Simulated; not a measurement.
**LiNiPO4: exchange against the Hubbard U, a fit and a prediction**

How does one exchange coupling of LiNiPO4 follow the Hubbard U? One row of the series is withheld as a test of the fit.

Method: PBEsol with U = 6 eV on Ni d; plane-wave spin-polarised DFT, collinear, default PAW files, exchange couplings from one run's states.

In doubt: couplings from runs with rigid moments are approximate, which bears on exchange couplings and what follows from them; warnings of the run leave room for a lower electronic state (in some of the runs), so energies may not be the lowest and differences between runs may mislead.

### 1. The structure

Symmetry: Pnma, No. 62, orthorhombic system. The conventional cell has a = 10.032 Å, b = 5.854 Å, c = 4.677 Å, α = 90.00°, β = 90.00°, γ = 90.00°. Li has 6 O at 2.10 to 2.15 Å nearest. Ni has 6 O at 2.01 to 2.14 Å nearest. Nearest to P lie 4 O at 1.53 to 1.55 Å. Nearest to O lie 1 P at 1.53 Å and 1 Ni at 2.08 Å and 2 Li at 2.15 Å. Nearest to O lie 1 P at 1.55 Å and 1 Ni at 2.01 Å and 2 Li at 2.10 Å. Nearest to O lie 1 P at 1.55 Å and 2 Ni at 2.05 to 2.14 Å and 1 Li at 2.14 Å. Farther neighbours and most contacts between anions are not listed.

### 2. The reference run

input.yaml reads:

```yaml
crystal:
  lattice:
    - [10.0317, 0.0, 0.0]
    - [0.0, 5.8539, 0.0]
    - [0.0, 0.0, 4.6768]
  atoms:
    - { symbol: Li, position: [0.0, 0.0, 0.0] }
    - { symbol: Li, position: [0.5, 0.0, 0.5] }
    - { symbol: Li, position: [0.5, 0.5, 0.5] }
    - { symbol: Li, position: [0.0, 0.5, 0.0] }
    - { symbol: Ni, position: [0.2756, 0.25, 0.9825], spin: 1.7 }
    - { symbol: Ni, position: [0.2244, 0.75, 0.4825], spin: -1.7 }
    - { symbol: Ni, position: [0.7756, 0.25, 0.5175], spin: 1.7 }
    - { symbol: Ni, position: [0.7244, 0.75, 0.0175], spin: -1.7 }
    - { symbol: P, position: [0.0943, 0.25, 0.4167] }
    - { symbol: P, position: [0.4057, 0.75, 0.9167] }
    - { symbol: P, position: [0.5943, 0.25, 0.0833] }
    - { symbol: P, position: [0.9057, 0.75, 0.5833] }
    - { symbol: O, position: [0.1008, 0.25, 0.7427] }
    - { symbol: O, position: [0.3992, 0.75, 0.2427] }
    - { symbol: O, position: [0.6008, 0.25, 0.7573] }
    - { symbol: O, position: [0.8992, 0.75, 0.2573] }
    - { symbol: O, position: [0.4492, 0.25, 0.1978] }
    - { symbol: O, position: [0.0508, 0.75, 0.6978] }
    - { symbol: O, position: [0.9492, 0.25, 0.3022] }
    - { symbol: O, position: [0.5508, 0.75, 0.8022] }
    - { symbol: O, position: [0.1668, 0.0439, 0.2783] }
    - { symbol: O, position: [0.3332, 0.9561, 0.7783] }
    - { symbol: O, position: [0.6668, 0.4561, 0.2217] }
    - { symbol: O, position: [0.8332, 0.5439, 0.7217] }
    - { symbol: O, position: [0.8332, 0.9561, 0.7217] }
    - { symbol: O, position: [0.6668, 0.0439, 0.2217] }
    - { symbol: O, position: [0.3332, 0.5439, 0.7783] }
    - { symbol: O, position: [0.1668, 0.4561, 0.2783] }
magnetization:
  spin_polarized: true
kpoints:
  mp_grid: { grid: [4, 4, 6] }
  band_path:
    path:
      - [0.0, 0.0, 0.0]
      - [0.5, 0.0, 0.0]
      - [0.5, 0.5, 0.0]
      - [0.0, 0.0, 0.0]
      - [0.0, 0.0, 0.5]
      - [0.5, 0.5, 0.5]
      - [0.0, 0.5, 0.0]
    npoints: 11
hamiltonian:
  xc: pbesol
  hubbard:
    sites: [{ species: Ni, l: d, u_eff: 6.0, starting_ns: occupation_matrices }]
scf:
  occupations: { method: fermi_dirac, width: 0.1 }
  lower_state_search: "off"
output:
  write_bands: true
  eigenstates:
    nscf_kmesh: { grid: [4, 4, 6] }
    top_band: c150
    exchange_couplings: { magnetic: [{ species: Ni }], moments: rigid }
checkpoint:
  read: ground.run
```

Launch:

```bash
$ dft run input.yaml --threads 32 --pin off --max-ram 143360MiB --backend cuda --events-out ev --progress --plain --runs-dir out
```

Numbers of over 12 decimals in the logs are rounded to 6 here.

The program printed:

```text
Warning: checkpoint.read: this deck types DFT+U occupations (hamiltonian.hubbard.sites[].starting_ns) that are not shown to be those of the saved run. The run lays them and its moments on the saved charge alone, without the saved matrices and orbitals. Where it can, it adopts starting moments for atoms that the deck gives none. It can end on another state than the saved one. A deck that types no starting_ns takes the saved state as far as its other differences allow
[...]
k-point 35 ↓: bands = ["-96.8383", "-96.8383", "-94.6317", "-94.6317", "-57.4444", "-57.4444", "-57.3509", "-57.3509", "-57.2563", "-57.2563", "-55.2228", "-55.2228", "-55.2028", "-55.2028", "-55.1562", "-55.1562", "-35.7790", "-35.7790", "-35.7790", "-35.7790", "-14.0076", "-14.0076", "-13.9833", "-13.9833", "-11.7419", "-11.7419", "-11.7247", "-11.7247", "-11.4373", "-11.4373", "-11.4193", "-11.4193", "-11.2906", [...]
Occupation matrices written to <dir>
[key lines of the parts left out:]
SCF converged after 17 iterations
```

Elapsed: 11 s, on 1 × NVIDIA GB200 with 32 threads of Arm Neoverse V2, shared host; peak memory 2.9 GiB.

The state is antiferromagnetic, the couplings are taken by the formula for rigid moments, and E = −Σ J_ij e_i·e_j over ordered pairs of unit vectors. The series follows the Ni–Ni pairs at 3.78 Å that are the strongest in this run. The other runs read the same saved state with another U_eff and converge it again.

### 3. The series

| U (eV) | J (meV) | mean-field temperature (K) | largest moment (μB) | cheapest rotation on the mesh | gap |
| --- | --- | --- | --- | --- | --- |
| 0 | -3.192 | 113 | 1.53 | not negative | open |
| 3.6 | ? | ? | ? | ? | ? |
| 6 | -1.281 | 39.8 | 1.71 | not negative | open |
| 8.4 | -0.7593 | 23.6 | 1.75 | not negative | open |

The cheapest rotation is the lowest energy of a small turn of the moments; a negative one marks a state that is not the lowest by its couplings. Wanted: J at U = 3.6 eV.

### 4. The fit

As a first guess: antiferromagnetic exchange by virtual hops, direct or through an anion, goes as t²/(U + Δ) in its simplest form, with a hopping t and an offset Δ that U does not change. Then 1/|J| is a straight line in U: 1/|J| = a + b U.

| x = U | y = 1/\|J\| | x − x̄ | y − ȳ | fit |
| --- | --- | --- | --- | --- |
| 0 | 0.3133 | -4.8 | -0.490 | 0.2685 |
| 6 | 0.7806 | 1.20 | -0.0230 | 0.9374 |
| 8.4 | 1.317 | 3.60 | 0.513 | 1.205 |

With x̄ = 4.8 and ȳ = 0.8036, least squares gives b = Σ(x − x̄)(y − ȳ)/Σ(x − x̄)² = 0.1115 and a = ȳ − b x̄ = 0.2685. At x = 3.6 the line gives y = 0.6699, so J = -1.49 meV.

### 5. Summary of results

```json
{
 "J predicted by the fit": "-1.49 meV",
 "J of the withheld run": "-2.05 meV",
 "mean-field temperature of the withheld run": "64.7 K",
 "largest moment of the withheld run": "1.65 μB",
 "its cheapest rotation and gap": "not negative, open"
}
```

What this shows: The fit predicts -1.49 meV, and the withheld run gave -2.05 meV: a miss of 27 %. The line holds the rows used within 17 % of J, so the simple law is only rough over this range. No offset Δ is read from this fit. A straight line in J itself holds these rows as well or better (within 11 %), so the series does not single out the hopping form.

**Limits.** Couplings at rigid moments can miss size and sign. Temperatures are mean-field values for classical spins, which lie above the model's own transition. Against total energies, these couplings put the other orders at 2.9 meV («antiferro +−−+», self-consistent 3.0), 6.6 meV («ferri +++−», self-consistent 5.2), 10 meV («antiferro ++−−», self-consistent 7.7) and 13 meV («ferro ++++», self-consistent 10) a magnetic atom above «antiferro +−+−» (free energies at a smearing of 0.1 eV; pairs out to 10.0 Å, the last 1 Å of which moves the sums by up to 0.0067 meV; q in fractions of the reciprocal vectors of the smallest cell). The cell is a database entry; whether it is the phase that this substance takes at low temperature was not checked, so the results belong to this structure alone. The program's own search for lower states was off in the run that this rests on.

[Logs and program files are shortened in this print: banners, set-up blocks, solver, clock and traceback lines can be left out without a mark of their own.]

[Logs are printed without paths, hosts, clocks, repeated set-up lines and the standing remarks that a program may print on its own settings, such as how far it seeks lower states.]

[Hosts, paths, dates, database ids (printed as entryN), source tags and the programs' standing remarks are cut or masked in the printed files.]

[Where a cell is said to come from a database of computed structures, the database is the Materials Project.]
